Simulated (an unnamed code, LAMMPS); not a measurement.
# Liquid mixture of sulfolane and H2O at 300 K (192 atoms): cost and accuracy of settings

Aim: see how far forces, energy, pressure and gap of liquid mixture of sulfolane and H2O at 300 K (192 atoms) move when the settings change, and what each change costs. A setting counts as converged where the r.m.s. difference of forces stays under 1 % of the r.m.s. force.

Calculated with the unnamed code; Kohn-Sham DFT, PBE+D3(BJ), PAW (set soft_2), plane waves.

## 1. Starting point

The cell holds 192 atoms: 28 O, 12 S, 48 C and 104 H. Cell: a = 12.640 Å, b = 12.640 Å, c = 12.640 Å, α = 90.0°, β = 90.0°, γ = 90.0°. 12 sulfolane, 4 H2O placed at random, at 1.25 g/cm³; overlaps pushed apart, then 10 ps at 450 K with MMFF94 bonds, angles, torsions, charges and radii (Halgren, J. Comput. Chem. 17, 490 (1996)) in harmonic and 12-6 forms; SPC/E water (Berendsen, Grigera and Straatsma, J. Phys. Chem. 91, 6269 (1987)). Snapshot after 20 ps at 300 K and fixed volume.

Before any run, some limits are plain. The network of contacts between molecules at the start is that of the classical potential that made the cell, and needn't be the one that DFT or experiment would give. The density was typed from a rule of thumb and may lie off the real one at this temperature. Only the Γ point is sampled, in a cell whose shortest periodic width is 13 Å.

## 2. The classical run that made the cell

A classical potential makes the cell.

This step: classical MD, MMFF94 bonds, angles, torsions, charges and radii (Halgren, J. Comput. Chem. 17, 490 (1996)) in harmonic and 12-6 forms; SPC/E water (Berendsen, Grigera and Straatsma, J. Phys. Chem. 91, 6269 (1987)) (LAMMPS 22 Jul 2025 - Update 4).

File in.lmp:

```
# liquid mixture of sulfolane and H2O
units real
atom_style full
boundary p p p
bond_style harmonic
angle_style harmonic
dihedral_style opls
improper_style harmonic
special_bonds lj 0 0 0.5 coul 0 0 0.75
read_data data.lmp
neigh_modify delay 0 every 1 check yes one 4000
comm_modify cutoff 12.0
timestep 0.5
thermo_style custom step time temp pe press density
thermo_modify norm yes
# push overlapping molecules apart
pair_style soft 2.6
pair_coeff * * 0.0
variable a equal ramp(1,60)
fix ad all adapt 1 pair soft a * * v_a
velocity all create 450 5276 mom yes dist gaussian
fix lim all nve/limit 0.03
fix lan all langevin 450 450 50 5277 zero yes
thermo 1000
run 3000 post no
unfix ad
pair_style lj/cut/coul/long 9.0
pair_modify mix arithmetic tail yes
pair_coeff 1 1 0.0763 3.0960   # O
pair_coeff 2 2 0.2681 3.4180   # S
pair_coeff 3 3 0.0678 3.3680   # C
pair_coeff 4 4 0.0216 2.5400   # H
pair_coeff 5 5 0.1553 3.1660   # O
pair_coeff 6 6 0.0000 1.0000   # H
# [... 19 lines left out ...]
compute msd all msd com yes
thermo 5000
fix md all nvt temp 300 300 100
run 20000 post no
print "== T300: mean square displacement over the hold $(c_msd[4]:%.2f) A^2"
unfix md
uncompute msd
write_dump all custom T300.dump id type xs ys zs modify sort id
```

The run is started by

```bash
> lmp -in in.lmp -log none -nocite
```

Numbers of over 12 decimals in the logs are rounded to 6 here.

Output:

```text
LAMMPS (22 Jul 2025 - Update 4)
Reading data file ...
  orthogonal box = (0 0 0) to (12.6398 12.6398 12.6398)
  192 atoms
  orthogonal box = (0 0 0) to (12.6398 12.6398 12.6398)
  188 bonds
  364 angles
  492 dihedrals
   Step          Time           Temp          PotEng         Press         Density
         0   0              450            0.43640294    -897.26852      1.2449997
      1000   500            426.84759      1.6313204      27749.663      1.2449997
      2000   1000           412.08604      1.595537       33763.913      1.2449997
      3000   1500           424.82706      1.6793197      20209.284      1.2449997
PPPM initialization ...
  G vector (1/distance) = 0.3021637
  grid = 8 8 8
  estimated relative force accuracy = 2.6925395e-05
   Step          Time           Temp          PotEng         Press         Density
      3000   1500           424.82706      0.85290649    -4184.0882      1.2449997
      3100   1550           424.82706     -0.7915221      7068.8806      1.2449997
      3200   1600           424.82706     -0.92808942     6260.8896      1.2449997
      3300   1650           424.82706     -1.0253082      4973.8088      1.2449997
Minimization stats:
  Stopping criterion = max iterations
  Energy initial, next-to-last, final =
     0.852906492371173  -1.02444241851151  -1.02530820096029
  Force two-norm initial, final = 619.00444 19.245526
  Iterations, force evaluations = 300 601
   Step          Time           Temp          PotEng         Press         Density
         0   0              450           -1.0253082      5298.2335      1.2449997
      1000   500            440.55087      0.17515972     9395.5471      1.2449997
      2000   1000           416.7636       0.26751269     1614.0109      1.2449997
   Step          Time           Temp          PotEng         Press         Density
      2000   1000           425.67833      0.23779694     4045.2006      1.2449997
[... 5 lines left out ...]
   Step          Time           Temp          PotEng         Press         Density
[... 4 lines left out ...]
   Step          Time           Temp          PotEng         Press         Density
[... 2 lines left out ...]
     25000   24000          326.00848     -0.2437706      2713.6044      1.2449997
     30000   29000          301.63327     -0.21970848    -2143.6368      1.2449997
     35000   34000          279.27996     -0.24915939    -3478.7398      1.2449997
     37000   36000          298.16701     -0.30408799     12560.639      1.2449997
== T300: mean square displacement over the hold 4.08 A^2
```

The input also reads data.lmp (atoms, bonds and types; not printed here).

## 3. Plane-wave single point

This run is the reference for what follows, at a cutoff of 420 eV.

File input.yaml:

```yaml
crystal:
  lattice:
    - [12.6398, 0.0, 0.0]
    - [0.0, 12.6398, 0.0]
    - [0.0, 0.0, 12.6398]
  atoms:
    - { symbol: O, position: [0.74071, 0.21005, 0.9088] }
    - { symbol: S, position: [0.78569, 0.28749, 0.97956] }
    - { symbol: O, position: [0.88695, 0.27081, 0.03065] }
    - { symbol: C, position: [0.68619, 0.3164, 0.07236] }
    - { symbol: C, position: [0.64526, 0.42072, 0.0369] }
    - { symbol: C, position: [0.74127, 0.48159, 0.00056] }
    - { symbol: C, position: [0.79001, 0.4131, 0.91885] }
    - { symbol: H, position: [0.62517, 0.25599, 0.06656] }
    - { symbol: H, position: [0.71884, 0.32849, 0.1518] }
    - { symbol: H, position: [0.60155, 0.45439, 0.1024] }
    - { symbol: H, position: [0.59384, 0.41154, 0.96656] }
    - { symbol: H, position: [0.71879, 0.55917, 0.96462] }
    - { symbol: H, position: [0.79732, 0.49894, 0.06903] }
    - { symbol: H, position: [0.8726, 0.44162, 0.90603] }
    - { symbol: H, position: [0.74743, 0.41891, 0.84617] }
    - { symbol: O, position: [0.55134, 0.74086, 0.26961] }
    - { symbol: S, position: [0.44809, 0.69, 0.25317] }
    - { symbol: O, position: [0.42896, 0.59053, 0.20134] }
    - { symbol: C, position: [0.36626, 0.7887, 0.20078] }
    - { symbol: C, position: [0.29466, 0.82201, 0.29039] }
    - { symbol: C, position: [0.34506, 0.79656, 0.39724] }
    - { symbol: C, position: [0.3875, 0.68358, 0.37814] }
    - { symbol: H, position: [0.4126, 0.85596, 0.17511] }
    - { symbol: H, position: [0.31799, 0.75035, 0.13848] }
    - { symbol: H, position: [0.22094, 0.77327, 0.2792] }
    - { symbol: H, position: [0.26535, 0.90153, 0.27937] }
    - { symbol: H, position: [0.41014, 0.85243, 0.41857] }
    - { symbol: H, position: [0.28937, 0.78872, 0.46162] }
    - { symbol: H, position: [0.3236, 0.62935, 0.37745] }
    - { symbol: H, position: [0.44277, 0.66092, 0.43687] }
    - { symbol: O, position: [0.81829, 0.15637, 0.28662] }
    - { symbol: S, position: [0.87597, 0.16366, 0.38305] }
    [... 154 atom lines left out ...]
    - { symbol: O, position: [0.9125, 0.79211, 0.35809] }
    - { symbol: H, position: [0.93737, 0.82493, 0.29053] }
    - { symbol: H, position: [0.83881, 0.81635, 0.37362] }
    - { symbol: O, position: [0.32324, 0.01508, 0.61916] }
    - { symbol: H, position: [0.38141, 0.0436, 0.57375] }
    - { symbol: H, position: [0.27438, 0.0739, 0.63946] }
kpoints:
  mp_grid: { grid: [1, 1, 1] }
hamiltonian:
  xc: pbe
  dispersion: d3bj
scf:
  occupations: { method: fixed }
output:
  forces: true
  stress: true
  populations: true
  dos:
    method: { smearing: { sigma: 0.1 } }
    de: 0.1
    projected: { site_lists: { C: [C], H: [H], O: [O], S: [S] } }
  eigenvalues: true
  write_density: true
  write_potential: true
  volumetric_format: npy
```

The run is started by

```bash
> dft run input.yaml --threads 8 --pin off --max-ram 15872MiB --backend cpu --events-out ev --progress --plain --runs-dir out
```

Output:

```text
Engine: dft, x86_64-unknown-linux-gnu
Pseudopotentials: kind: paw
Pseudopotential: O, paw, valence charge 6, recommended cutoff 420 eV (normal), O.paw
Pseudopotential: S, paw, valence charge 6, recommended cutoff 420 eV (normal), S.paw
Pseudopotential: C, paw, valence charge 4, recommended cutoff 420 eV (normal), C.paw
Pseudopotential: H, paw, valence charge 1, recommended cutoff 420 eV (normal), H.paw
[... 5 lines on functional and potentials left out ...]
Crystal: 192 atoms, lattice volume = 2019.392 Å³
Basis set: ecut = 420 eV, 39607 PW (Γ), exchange–correlation on 180×180×180 points (8 copies of the dense FFT grid, shifted against one another)
Bands: 460, of which v1, the nominal top of the filled ones, is band 268 counted from 1 (267 counted from 0)
Symmetry: 1 space group operations
Space group: P1 (ITA 1), of the structure as read, at distance tolerance 1.3e-4 Å
k-points: 1
[... 9 lines on functional and potentials left out ...]
Initial density: superposition of atomic densities (neutral atoms: chi_scale 0, normalization atom), corrected by the library's trained network
Initial wavefunctions: pseudopotential atomic-orbital guess
Functional: x = pbe(κ = 0.804, μ = 0.219515), c = pbe(β = 0.066725)
SCF iter   1: F=—  HF=-40413.819100 eV  |F-HF|=—  |Δ(HF+E_count)|=         —  Δρ=6.92e-3  dr2=1.29e0  ethr=1.77e-3  ⟨swp⟩=5.0  Hψ=1729  notcnv=0  defer=189
preconditioner: auto → Resta (q_TF=auto, 2.187 Å⁻¹)  ε∞=2.5  [insulator: Δε(μ)=4.697 eV  Ē_g=15.417 eV  n_scr=364 (ndim 8)  ℏωp=18.7 eV  f_vac=0.238  ε∞_Penn≈2.5]
SCF iter   2: F=—  HF=-40413.452667 eV  |F-HF|=—  |Δ(HF+E_count)|=   3.66e-1  Δρ=3.97e-3  dr2=2.28e-1  ethr=2.40e-4  ⟨swp⟩=2.0  Hψ=781  notcnv=0  defer=189
SCF iter   3: F=—  HF=-40413.430229 eV  |F-HF|=—  |Δ(HF+E_count)|=   2.24e-2  Δρ=1.51e-3  dr2=6.08e-2  ethr=4.26e-5  ⟨swp⟩=3.0  Hψ=546  notcnv=0  defer=190
SCF iter   4: F=—  HF=-40413.425977 eV  |F-HF|=—  |Δ(HF+E_count)|=   4.25e-3  Δρ=5.35e-4  dr2=8.25e-3  ethr=1.14e-5  ⟨swp⟩=3.0  Hψ=406  notcnv=0  defer=190
SCF iter   5: F=—  HF=-40413.425029 eV  |F-HF|=—  |Δ(HF+E_count)|=   9.48e-4  Δρ=2.33e-4  dr2=1.37e-3  ethr=1.54e-6  ⟨swp⟩=3.0  Hψ=541  notcnv=0  defer=190
SCF iter   6: F=—  HF=-40413.424890 eV  |F-HF|=—  |Δ(HF+E_count)|=   1.39e-4  Δρ=1.35e-4  dr2=3.67e-4  ethr=2.56e-7  ⟨swp⟩=2.0  Hψ=545  notcnv=0  defer=190
SCF iter   7: F=—  HF=-40413.424846 eV  |F-HF|=—  |Δ(HF+E_count)|=   4.38e-5  Δρ=3.02e-5  dr2=2.27e-5  ethr=6.84e-8  ⟨swp⟩=2.0  Hψ=532  notcnv=0  defer=189
SCF iter   8: F=—  HF=-40413.425349 eV  |F-HF|=—  |Δ(HF+E_count)|=   5.03e-4  Δρ=1.77e-5  dr2=6.50e-6  ethr=4.23e-9  ⟨swp⟩=2.0  Hψ=728  notcnv=0  defer=188
SCF iter   9: F=—  HF=-40413.425348 eV  |F-HF|=—  |Δ(HF+E_count)|=   1.29e-6  Δρ=5.66e-6  dr2=6.89e-7  ethr=1.21e-9  ⟨swp⟩=2.0  Hψ=543  notcnv=0  defer=188
SCF iter  10: F=—  HF=-40413.425348 eV  |F-HF|=—  |Δ(HF+E_count)|=   1.88e-8  Δρ=2.45e-6  dr2=1.23e-7  ethr=1.29e-10  ⟨swp⟩=2.0  Hψ=543  notcnv=0  defer=188
SCF iter  11: F=-40413.425348 eV  HF=-40413.425348 eV  |F-HF|=1.01e-8  |Δ(HF+E_count)|=   7.00e-9  Δρ=1.04e-6  dr2=2.18e-8  ethr=1.87e-11  ⟨swp⟩=24.0  Hψ=4586  notcnv=0
SCF 1 converged in 11 iterations: F = -40413.425348 eV  dr2 = 2.18e-8
  greatest PAW one-centre occupation: 0.882 electrons in one spin orbital (limit 2), on the O atom at site 60 (counted from 0), in its partial waves of l = 0
WARN: The input density's exchange-correlation potential varies sharply where the density is thin. Do not read a vacuum level from v_tot or v_xc, or from such a field of the output density. On a cell that repeats whose density bears no net charge and no dipole along the vacuum's axis use v_es (v_loc + v_h of the components); [...]
SCF converged after 11 iterations
Free energy (F): -40413.425348 eV
Harris-Foulkes:  -40413.425348 eV  (|F-HF|=1.01e-8)
Internal energy: -40413.425348 eV  (E = F + TS)
E sigma→0 (E₀):  -40413.425348 eV
Fermi energy:    -0.172641 eV
--- Per-component energies (eV) ---
  E_band       = -4013.876621
  E_kinetic    = 12236.283421
  E_local      = -38818.293346  (includes V_loc(G=0)·N_el)
  E_nonlocal   = 3154.444518
  E_hartree    = 14355.712480
  E_xc         = -6520.115904
  E_vxc        = -7809.673878  (∫ρ·V_xc dr)
  E_paw        = -16478.885742  (= ΣΔE_a)
  E_vpaw       = -1487.989032  (= ΣTr[D̂ρ^β])
  E_aug_tail   = -0.072651  (compensation charges beyond the density's cutoff)
  E_ewald      = -8331.025082
  E_disp       = -11.473041  (pairwise vdW)
  E_smearing   = -0.000000  (= −TS)
  E_closure    = -0.000000  (closes the sum)
  Σ components = -40413.425348   (vs F -40413.425348, Δ=0.00e0)
--- Forces (eV/Å), atoms counted from 1 ---
  atom   1  O      0.20538346    -0.90136896    -0.76036540
  atom   2  S      0.29748399    -0.39133930    -0.28118045
  atom   3  O      0.71984296    -0.34811723     0.25848767
  atom   4  C     -0.32523325    -0.12906633     0.78091588
  atom   5  C     -0.85152795     0.66997855    -0.55998082
  atom   6  C     -0.20323165     2.29092254     0.99502186
  atom   7  C      2.00050569     1.06535016    -0.02781061
  atom   8  H      0.12718714    -0.42320830     0.26545551
  atom   9  H      0.15894448    -0.63754930    -0.04496420
  atom  10  H     -0.36654265     0.60022728     0.07818008
  atom  11  H     -0.09041514    -0.01408109     0.46484590
  atom  12  H      0.25244391    -0.44066061     0.50075599
  atom  13  H     -0.68669178    -0.20854387    -0.92304280
  atom  14  H     -0.40840628    -0.71502867    -0.11501304
[...]
atom 191  H     -1.40089780    -0.15855157     0.60783883
  atom 192  H      0.94823189    -0.63786487    -0.55137029
  max |Σ_I F_I| component: 4.45e-5 eV/Å
--- Stress (GPa, compression-positive) ---
        3.955888      -0.148001       0.095110
       -0.148002       5.003802      -0.671637
        0.095111      -0.671637       3.682017
  P = ⅓ Tr σ = 4.2139 GPa (42.139 kbar)
--- Band table (eV) ---
  k-point 0: bands = ["-22.9577", "-22.5548", "-22.4903", "-22.4692", [... 444 levels ...], "11.5126", "11.5404", "11.5694", "11.6142", "11.6429", "11.6864", "11.6939", "11.7107", "11.7658", "11.8209", "11.8277", "11.8630"]
--- Löwdin populations: 192 sites ---
  site symbol       q [e]
     0      O      6.7553
     1      S      3.8735
     2      O      6.7591
[...]
191      H      0.6215
  spilling = 0.018122 (of n_electrons = 536.000000)
```

Wall time 9.6 s (8 threads of Intel Xeon 6975P-C (Granite Rapids), shared host); peak memory 3 GiB; 70 s of CPU time.

Reading the cycles: dr2 is the Hartree energy of the density residual (eV), the measure of convergence; HF is the Harris–Foulkes estimate of the energy, which meets the free energy F at convergence.

The program notes that the exchange-correlation potential is rough where the density is thin.

The run gave:

| Property | Result |
| --- | --- |
| free energy | -40413.4253 eV |
| free energy per atom | -210.4866 eV/atom |
| SCF cycles | 11 |
| pressure | 4.214 GPa |
| r.m.s. force component | 0.9113 eV/Å |
| longest force | 3.844 eV/Å |
| Fermi energy | -0.1726 eV |
| gap (highest filled to lowest empty level) | 4.736 eV |
| spilling of the projection | 0.01812 |

The r.m.s. force component of 0.91 eV/Å and the pressure of 4.2 GPa set the scale for the differences below.

## 4. Dispersion off

The dispersion term is taken out, to show its share in the forces. Such a term doesn't depend on the density, so the levels stay.

This step: Kohn-Sham DFT, PBE, PAW (set soft_2), plane waves (unnamed code).

input.yaml, the sections that differ from step 3:

```yaml
hamiltonian:
  xc: pbe
output:
  forces: true
  stress: true
  populations: true
  dos:
    method: { smearing: { sigma: 0.15 } }
    de: 0.1
    projected: { site_lists: { C: [C], H: [H], O: [O], S: [S] } }
  eigenvalues: true
# crystal, kpoints, scf: as in step 3
```

Output:

```text
[...]
Crystal: 192 atoms, lattice volume = 2019.392 Å³
Basis set: ecut = 420 eV, 39607 PW (Γ), exchange–correlation on 180×180×180 points (8 copies of the dense FFT grid, shifted against one another)
Bands: 460, of which v1, the nominal top of the filled ones, is band 268 counted from 1 (267 counted from 0)
Symmetry: 1 space group operations
[...]
k-points: 1
[...]
SCF iter   1: F=—  HF=-40402.346059 eV  |F-HF|=—  |Δ(HF+E_count)|=         —  Δρ=6.92e-3  dr2=1.29e0  ethr=1.77e-3  ⟨swp⟩=5.0  Hψ=1729  notcnv=0  defer=189
[...]
SCF iter  10: F=—  HF=-40401.952306 eV  |F-HF|=—  |Δ(HF+E_count)|=   1.88e-8  Δρ=2.45e-6  dr2=1.23e-7  ethr=1.29e-10  ⟨swp⟩=2.0  Hψ=543  notcnv=0  defer=188
SCF iter  11: F=-40401.952306 eV  HF=-40401.952306 eV  |F-HF|=1.01e-8  |Δ(HF+E_count)|=   7.00e-9  Δρ=1.04e-6  dr2=2.17e-8  ethr=1.87e-11  ⟨swp⟩=18.0  Hψ=3492  notcnv=0
SCF 1 converged in 11 iterations: F = -40401.952306 eV  dr2 = 2.17e-8
[...]
SCF converged after 11 iterations
Free energy (F): -40401.952306 eV
[...]
Internal energy: -40401.952306 eV  (E = F + TS)
E sigma→0 (E₀):  -40401.952306 eV
Fermi energy:    -0.172641 eV
[...]
Σ components = -40401.952306   (vs F -40401.952306, Δ=0.00e0)
--- Forces (eV/Å), atoms counted from 1 ---
  atom   1  O      0.21407033    -0.90345839    -0.75168568
  atom   2  S      0.29774559    -0.38501492    -0.27184461
  atom   3  O      0.71739532    -0.35355907     0.25648524
  atom   4  C     -0.32562375    -0.13046974     0.77200261
[...]
atom 192  H      0.94836856    -0.64169072    -0.55515052
  max |Σ_I F_I| component: 4.98e-5 eV/Å
--- Stress (GPa, compression-positive) ---
        4.853073      -0.141294       0.116442
       -0.141294       5.901581      -0.665117
        0.116442      -0.665117       4.593562
  P = ⅓ Tr σ = 5.1161 GPa (51.161 kbar)
--- Band table (eV) ---
[...]
--- Löwdin populations: 192 sites ---
  site symbol       q [e]
     0      O      6.7553
     1      S      3.8735
     2      O      6.7591
[...]
191      H      0.6215
  spilling = 0.018122 (of n_electrons = 536.000000)
```

Run time: 9.1 s. Hardware: 8 threads; peak memory 3 GiB.

Forces differ from the reference by 5.1 meV/Å r.m.s., 0.56 % of their size; the pressure by +0.90 GPa.

(Continued in part 2 of 3.)

[Logs are printed without paths, hosts, clocks, repeated set-up lines and the standing remarks that a program may print on its own settings, such as how far it seeks lower states.]

[Hosts, paths, dates, database ids (printed as entryN), source tags and the programs' standing remarks are cut or masked in the printed files.]

[The MMFF94 radii named for the starting cell were scaled by 0.96; in molecules described by MMFF94, hydrogen bound to N, O or S took a small fixed 12-6 site in their place.]
